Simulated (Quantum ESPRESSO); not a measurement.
# E(M) of CoTe, part 2 of 2

Aim: the energy of CoTe as a function of the total spin moment of its primitive cell.

Quantum ESPRESSO 7.5; PBEsol with U = 3.5 eV on Co d (ortho-atomic projectors); plane waves with GBRV 1.5 PBEsol potentials, no spin-orbit coupling.

So far, absolute magnetization (μB): step 2 (No moment imposed) 3.31.

The database entry behind the starting cell differs from later determinations by our own check (0.1 to 0.3 % short, probably kX units), so it need not match the best structure at ambient conditions.

### Step 4. Moment fixed at 0.597 μB

Input file pw.in:

```
&CONTROL
  calculation = 'scf'
  prefix = 'pwscf'
  outdir = './tmp'
  pseudo_dir = './pseudo'
  disk_io = 'nowf'
  tprnfor = .true.
  tstress = .true.
/
&SYSTEM
  ibrav = 0
  nat = 4
  ntyp = 2
  ecutwfc = 40
  ecutrho = 280
  nbnd = 34
  occupations = 'smearing'
  smearing = 'fd'
  degauss = 0.00734986
  nspin = 2
  starting_magnetization(1) = 0.0176
  starting_magnetization(2) = 0
  tot_magnetization = 0.597
/
&ELECTRONS
  conv_thr = 8d-09
  electron_maxstep = 150
  mixing_beta = 0.3
/
ATOMIC_SPECIES
Co     58.9332 co_pbesol_v1.2.uspp.F.UPF
Te    127.6000 te_pbesol_v1.uspp.F.UPF
CELL_PARAMETERS angstrom
   3.8860000000    0.0000000000    0.0000000000
  -1.9430000000    3.3653747191    0.0000000000
   0.0000000000    0.0000000000    5.3600000000
ATOMIC_POSITIONS crystal
Co      0.0000000000    0.0000000000    0.0000000000
Co      0.0000000000    0.0000000000    0.5000000000
Te      0.3333333333    0.6666666667    0.2500000000
Te      0.6666666667    0.3333333333    0.7500000000
K_POINTS automatic
6 6 6 0 0 0
HUBBARD {ortho-atomic}
U Co-3d 3.5000
```

Command:

```
OMP_NUM_THREADS=1 mpirun -n 2 pw.x -nk 2 -in pw.in > pw.out
```

Output:

```text
     [... lines left out ...]
Program PWSCF v.7.5 starts
     [... lines left out ...]
     number of atoms/cell      =            4
     [... lines left out ...]
     number of electrons       =        46.00 (up:  23.30, down:  22.70)
     number of Kohn-Sham states=           34
     kinetic-energy cutoff     =      40.0000  Ry
     charge density cutoff     =     280.0000  Ry
     scf convergence threshold =      8.0E-09
     [... lines left out ...]
     24 Sym. Ops., with inversion, found (12 have fractional translation)
     [... lines left out ...]
     number of k points=    28  Fermi-Dirac smearing, width (Ry)=  0.0073
     [... lines left out ...]
     iteration # 23     ecut=    40.00 Ry     beta= 0.30
     [... lines left out ...]
     Magnetic moment per site  (integrated on atomic sphere of radius R)
     atom   1 (R=0.277)  charge= 15.9746  magn=  0.4852
     atom   2 (R=0.277)  charge= 15.9746  magn=  0.4852
     atom   3 (R=0.277)  charge=  2.9143  magn= -0.1007
     atom   4 (R=0.277)  charge=  2.9143  magn= -0.1007
     [... lines left out ...]
     Tr[ns(  1)] (up, down, total) =   4.26767  3.76609  8.03375
     [... lines left out ...]
     Tr[ns(  2)] (up, down, total) =   4.26767  3.76609  8.03375
     [... lines left out ...]
     the spin up/dw Fermi energies are    12.5001   13.1000 ev
!    total energy              =    -649.06894939 Ry
     estimated scf accuracy    <          1.0E-09 Ry
     smearing contrib. (-TS)   =      -0.00716509 Ry
     [... lines left out ...]
     total magnetization       =     0.60 Bohr mag/cell
     absolute magnetization    =     1.36 Bohr mag/cell
     convergence has been achieved in  23 iterations
     [... lines left out ...]
     Total force =     0.000000     Total SCF correction =     0.000000
     [... lines left out ...]
          total   stress  (Ry/bohr**3)                   (kbar)     P=      -14.08
     [... lines left out ...]
```

The job ended after 72 s (2 MPI ranks of Arm Neoverse V2, shared host; peak memory 0.39 GiB; 2.4 min of CPU time).

Spin moment in the atom's sphere by atom:

| atom | spin moment in the atom's sphere (μB) |
| --- | --- |
| Co1 | 0.485 |
| Co2 | 0.485 |
| Te3 | -0.101 |
| Te4 | -0.101 |

Read from the output:

```
magnetization                                 : 0.597 μB
absolute magnetization                        : 1.364 μB
half the difference of the two Fermi energies : -299.9 meV
```

### Step 5. Moment fixed at 1.194 μB

Edit pw.in of step 4 so:

```diff
@@ -20,5 +20,5 @@
   nspin = 2
-  starting_magnetization(1) = 0.0176
+  starting_magnetization(1) = 0.0351
   starting_magnetization(2) = 0
-  tot_magnetization = 0.597
+  tot_magnetization = 1.194
 /
```

Output:

```text
     [... lines left out ...]
Program PWSCF v.7.5 starts
     [... lines left out ...]
     number of atoms/cell      =            4
     [... lines left out ...]
     number of electrons       =        46.00 (up:  23.60, down:  22.40)
     number of Kohn-Sham states=           34
     kinetic-energy cutoff     =      40.0000  Ry
     charge density cutoff     =     280.0000  Ry
     scf convergence threshold =      8.0E-09
     [... lines left out ...]
     24 Sym. Ops., with inversion, found (12 have fractional translation)
     [... lines left out ...]
     number of k points=    28  Fermi-Dirac smearing, width (Ry)=  0.0073
     [... lines left out ...]
     iteration # 22     ecut=    40.00 Ry     beta= 0.30
     [... lines left out ...]
     Magnetic moment per site  (integrated on atomic sphere of radius R)
     atom   1 (R=0.277)  charge= 15.9580  magn=  0.8870
     atom   2 (R=0.277)  charge= 15.9580  magn=  0.8870
     atom   3 (R=0.277)  charge=  2.9292  magn= -0.1556
     atom   4 (R=0.277)  charge=  2.9292  magn= -0.1556
     [... lines left out ...]
     Tr[ns(  1)] (up, down, total) =   4.45201  3.53860  7.99061
     [... lines left out ...]
     Tr[ns(  2)] (up, down, total) =   4.45201  3.53860  7.99061
     [... lines left out ...]
     the spin up/dw Fermi energies are    12.4537   13.4683 ev
!    total energy              =    -649.08734205 Ry
     estimated scf accuracy    <          6.8E-11 Ry
     smearing contrib. (-TS)   =      -0.00653703 Ry
     [... lines left out ...]
     total magnetization       =     1.19 Bohr mag/cell
     absolute magnetization    =     2.38 Bohr mag/cell
     convergence has been achieved in  22 iterations
     [... lines left out ...]
     Total force =     0.000000     Total SCF correction =     0.000000
     [... lines left out ...]
          total   stress  (Ry/bohr**3)                   (kbar)     P=       23.20
     [... lines left out ...]
```

The job ended after 70 s (2 MPI ranks; peak memory 0.29 GiB).

This step gave:

```yaml
magnetization: 1.194 μB
absolute_magnetization: 2.377 μB
half_the_difference_of_the_two_fermi_energies: -507.3 meV
largest_moment: 0.8870 μB
```

### Step 6. E(M)

The runs not shown differ in the target, the start and the number of states alone. The point at 2.38 μB is the free run, entered with slope zero.

Energy over the lowest against total spin moment:

| total spin moment (μB a cell) | energy over the lowest (meV a cell) |
| --- | --- |
| 0.00 | 827 |
| 0.60 | 737 |
| 1.19 | 487 |
| 1.79 | 165 |
| 2.38 | 0 |
| 2.39 | 0.00758 |
| 2.98 | 57.2 |
| 3.58 | 200 |

Table of dE/dM by total spin moment:

| total spin moment (μB a cell) | dE/dM (meV/μB) |
| --- | --- |
| 0.00 | 0.00951 |
| 0.60 | -300 |
| 1.19 | -507 |
| 1.79 | -552 |
| 2.38 | 0 |
| 2.39 | 2.68 |
| 2.98 | 167 |
| 3.58 | 326 |

The largest site moment by total spin moment:

| total spin moment (μB a cell) | largest site moment (μB) |
| --- | --- |
| 0.00 | 8.2e-6 |
| 0.60 | 0.485 |
| 1.19 | 0.887 |
| 1.79 | 1.20 |
| 2.38 | 1.41 |
| 2.39 | 1.42 |
| 2.98 | 1.61 |
| 3.58 | 1.79 |

### Step 7. Outcome

* moment of the free run: 2.38 μB a cell
* energy at zero total moment: 827 meV a cell over the lowest
* ΔE/ΔM² from the lowest point to 2.98 and to 1.79 μB: 157 and 471 meV/μB²

At zero total moment the site moments vanish, so the 827 meV a cell is the energy of forming them, the change of the Hubbard energy included. The points show one minimum alone. All runs start parallel; opposed orders may lie lower. Energies are free energies at an electronic temperature of 1160 K, which lowers moments and differences where the moments are itinerant.

[Logs and program files are shortened in this print: banners, set-up blocks, solver, clock and traceback lines can be left out without a mark of their own.]

[Logs are printed without paths, hosts, clocks, repeated set-up lines and the standing remarks that a program may print on its own settings, such as how far it seeks lower states.]

[Hosts, paths, dates, database ids (printed as entryN), source tags and the programs' standing remarks are cut or masked in the printed files.]

[Where a cell is said to come from a database of computed structures, the database is the Materials Project.]
